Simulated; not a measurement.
# Starting-point dependence of the GW gap of Sr2TaGaO6 (I4/m)

Aim: G0W0 for Sr2TaGaO6 (I4/m) on several starting functionals, at one mesh, band count and screening cutoff.

Program: an electronic-structure code. Level of theory: G0W0 on several functionals, plane waves, PAW. Results are calculated unless marked as measured.

Most raw output is cut from this account.

In doubt: masses and optical values from hybrid runs of this build are listed as unsure (steps 3, 4), which bears on the screening that GW takes from such a start.

## 1. The starting structure

Symmetry: I4/m, No. 87, tetragonal system. The conventional cell has a = 5.575 Å, b = 5.575 Å, c = 7.895 Å, α = 90.00°, β = 90.00°, γ = 90.00°. Nearest to Sr lie 12 O at 2.70 to 2.89 Å. Nearest to Ta lie 6 O at 1.97 to 1.98 Å. Nearest to Ga lie 6 O at 1.97 to 1.98 Å. O has 1 Ga at 1.97 Å and 1 Ta at 1.97 Å and 4 Sr at 2.79 Å nearest. Nearest to O lie 1 Ga at 1.98 Å and 1 Ta at 1.98 Å and 4 Sr at 2.70 to 2.89 Å. Farther neighbours and most contacts between anions are not listed.

Structure file:

```cif
data_structure
_symmetry_space_group_name_H-M 'P 1'
_symmetry_Int_Tables_number 1
_cell_length_a 5.5790
_cell_length_b 5.5790
_cell_length_c 5.5790
_cell_angle_alpha 120.042
_cell_angle_beta 120.042
_cell_angle_gamma 89.927
_cell_volume 122.71
loop_
_atom_site_label
_atom_site_type_symbol
_atom_site_fract_x
_atom_site_fract_y
_atom_site_fract_z
_atom_site_occupancy
Sr1 Sr 0.75000 0.25000 0.50000 1
Sr2 Sr 0.25000 0.75000 0.50000 1
Ta3 Ta 0.50000 0.50000 0.00000 1
Ga4 Ga 0.00000 0.00000 0.00000 1
O5 O 0.24990 0.24990 0.00000 1
O6 O 0.75010 0.75010 0.00000 1
O7 O 0.23270 0.26710 0.49980 1
O8 O 0.26710 0.76730 0.03440 1
O9 O 0.76730 0.73290 0.50020 1
O10 O 0.73290 0.23270 0.96560 1
```

The cell and positions come from the Crystallography Open Database and are kept as given unless a step says otherwise. Spin-orbit coupling is left out unless a step names it.

## 2. G0W0 on LDA

G0W0 replaces the xc potential by the self-energy, built once from these orbitals. Only a window of levels is corrected, while the sums run over the empty bands that the input names. This step takes hard PAW files.

This step: G0W0 on LDA, plane waves, PAW.

Contents of input.yaml:

```yaml
crystal:
  lattice:
    - [-2.787695, 2.787695, 3.94745]
    - [2.787695, -2.787695, 3.94745]
    - [2.787695, 2.787695, -3.94745]
  atoms:
    - { symbol: Sr, position: [0.75, 0.25, 0.5] }
    - { symbol: Sr, position: [0.25, 0.75, 0.5] }
    - { symbol: Ta, position: [0.5, 0.5, 0.0] }
    - { symbol: Ga, position: [0.0, 0.0, 0.0] }
    - { symbol: O, position: [0.2499, 0.2499, 0.0] }
    - { symbol: O, position: [0.7501, 0.7501, 0.0] }
    - { symbol: O, position: [0.2327, 0.2671, 0.4998] }
    - { symbol: O, position: [0.2671, 0.7673, 0.0344] }
    - { symbol: O, position: [0.7673, 0.7329, 0.5002] }
    - { symbol: O, position: [0.7329, 0.2327, 0.9656] }
kpoints:
  mp_grid: { grid: [4, 4, 4] }
hamiltonian:
  xc: lda
  pseudopotentials: { kind: paw, source: dft }
scf:
  occupations: { method: fixed }
gw:
  n_empty_bands: 729
  ecut_chi: 190.0
  qp_bands: [v3, c3]
  qp_kpoints: band_edges
  screening: { model: contour_deformation }
```

On the command line:

```console
dft run input.yaml --threads 4 --pin off --max-ram 138240MiB --backend cuda --events-out ev --progress --plain --runs-dir out --devices 1 --max-vram 26GiB
```

It took 84 s on 1 × NVIDIA H100 80GB HBM3 (shared by 3 runs) with 4 threads of AMD EPYC 7R13 (Zen 3), shared host; peak memory 4.2 GiB.

Numbers from this step:

| Quantity | Value |
| --- | --- |
| bands summed | 781 |
| RPA ε∞ on this mesh (eigenvalues) | 4.437, 4.437, 4.454 |
| plane waves in the screening matrix | 725 |
| q-points in the mesh | 64 |
| G0W0 gap on the mesh | 5.855 eV |
| k of the valence top | 0, 0, 0 |
| k of the conduction bottom | 0, 0, 0 |
| starting gap on the mesh | 3.978 eV |
| Z at the valence top | 0.7522 |
| Z at the conduction bottom | 0.8036 |
| least direct G0W0 gap on the computed points | 5.855 eV |

The gap on the mesh goes from 3.98 eV to 5.85 eV, a correction of +1.88 eV. Between the two edge states, bare exchange in place of the xc potential would open the gap by 10.86 eV, and correlation takes back 8.98 eV.

## 3. G0W0 on HSE06

The same correction from a different start measures what one shot leaves open.

This step: G0W0 on HSE06, plane waves, PAW.

Changes to input.yaml since step 2:

```diff
@@ -19,3 +19,3 @@
 hamiltonian:
-  xc: lda
+  xc: hse06
   pseudopotentials: { kind: paw, source: dft }
```

It took 5.3 min on 1 × NVIDIA H100 80GB HBM3 (shared by 3 runs) with 4 threads; peak memory 5.3 GiB; 9.9 min of CPU time.

This step gave:

* bands summed: 781
* RPA ε∞ on this mesh (eigenvalues): 3.506, 3.506, 3.516
* plane waves in the screening matrix: 725
* q-points in the mesh: 64
* G0W0 gap on the mesh: 6.407 eV
* k of the valence top: 0, 0, 0
* k of the conduction bottom: 0, 0, 0
* starting gap on the mesh: 5.649 eV
* Z at the valence top: 0.7889
* Z at the conduction bottom: 0.8342
* least direct G0W0 gap on the computed points: 6.407 eV

Against the run with 4×4×4 mesh, 729 empty bands, screening to 190 eV, hard PAW files on LDA, the gap moves by +0.55 eV, while the start moved by +1.67 eV.

## 4. G0W0 on PBE0

This step: G0W0 on PBE0, plane waves, PAW.

Changes to input.yaml since step 3:

```diff
@@ -19,3 +19,3 @@
 hamiltonian:
-  xc: hse06
+  xc: pbe0
   pseudopotentials: { kind: paw, source: dft }
```

Wall time 4.7 min (1 × NVIDIA H100 80GB HBM3 (shared by 3 runs) with 4 threads); peak memory 5.3 GiB; 8.8 min of CPU time.

Numbers from this step:

```yaml
bands_summed: 781
rpa_eps_infinity_on_this_mesh_eigenvalues: 3.345, 3.345, 3.355
plane_waves_in_the_screening_matrix: 725
g0w0_gap_on_the_mesh: 6.622 eV
k_of_the_valence_top: 0, 0, 0
k_of_the_conduction_bottom: 0, 0, 0
starting_gap_on_the_mesh: 6.417 eV
least_direct_g0w0_gap_on_the_computed_points: 6.622 eV
```

Against the run with 4×4×4 mesh, 729 empty bands, screening to 190 eV, hard PAW files on HSE06, the gap moves by +0.22 eV, while the start moved by +0.77 eV.

## 5. Side by side

All on the 4×4×4 mesh with 729 empty bands and screening to 190 eV. Times are wall times on 1 × NVIDIA H100 80GB HBM3 (shared by 3 runs) with 4 threads of AMD EPYC 7R13 (Zen 3), shared host, good to a factor of about two.

```csv
start,starting gap (eV),shift (eV),G0W0 gap (eV),RPA ε∞ (harmonic mean),"Z (valence, conduction)",time
LDA,3.98,+1.88,5.85,4.44,"0.75, 0.80",84 s
HSE06,5.65,+0.76,6.41,3.51,"0.79, 0.83",5.3 min
PBE0,6.42,+0.21,6.62,3.35,"0.80, 0.84",4.7 min
```

The parts of the quasiparticle energy at the two band edges (eV; QP = start + Σx + Σc − Vxc):

| run | edge | start | Σx | Σc | Vxc | Z | QP |
| --- | --- | --- | --- | --- | --- | --- | --- |
| LDA | valence top | 10.54 | -26.08 | 4.30 | -21.03 | 0.75 | 9.79 |
| LDA | conduction bottom | 14.52 | -13.09 | -4.68 | -18.91 | 0.80 | 15.65 |
| HSE06 | valence top | 9.81 | -26.19 | 3.92 | -22.06 | 0.79 | 9.60 |
| HSE06 | conduction bottom | 15.46 | -12.58 | -4.42 | -17.55 | 0.83 | 16.01 |
| PBE0 | valence top | 9.42 | -26.20 | 3.79 | -22.47 | 0.80 | 9.48 |
| PBE0 | conduction bottom | 15.84 | -12.55 | -4.31 | -17.13 | 0.84 | 16.10 |

For a hybrid start, Vxc holds its share of exact exchange.

## 6. Results

* G0W0@LDA: 5.85 eV (start 3.98 eV)
* G0W0@HSE06: 6.41 eV (start 5.65 eV)
* G0W0@PBE0: 6.62 eV (start 6.42 eV)
* known limits: not at the basis limit; no spin-orbit coupling

In words: The starting gaps span 2.44 eV and the G0W0 gaps 0.77 eV. Between LDA and PBE0, 0.77 eV of the 2.44 eV survives, 31 %. PBE0 screens less than LDA (ε∞ 3.35 against 4.44). Of the 0.77 eV by which its G0W0 gap is higher, the correlation part gives +0.88 eV, and exchange with the one-particle terms, which follow the orbitals, −0.11 eV. The smallest correction, +0.21 eV, is on PBE0, the start nearest to reproducing itself. Bands and cutoff are finite, so the gap is not at the basis limit. The miss can reach some tenths of an eV and take either sign; the mesh is an error of its own. The many-body steps are scalar-relativistic: spin-orbit coupling is not in them.

[Paths, hosts, dates, memory and timing lines, banners, echoed tables and standing remarks are left out of the program output.]

[Logs are printed without paths, hosts, clocks, repeated set-up lines and the standing remarks that a program may print on its own settings, such as how far it seeks lower states.]

[Runs of the session that timed out or met a known fault of the program may be left out.]

[Cells called generated may have been cut or substituted from an entry of the Crystallography Open Database or the Materials Project.]

[Hosts, paths, dates, database ids (printed as entryN), source tags and the programs' standing remarks are cut or masked in the printed files.]
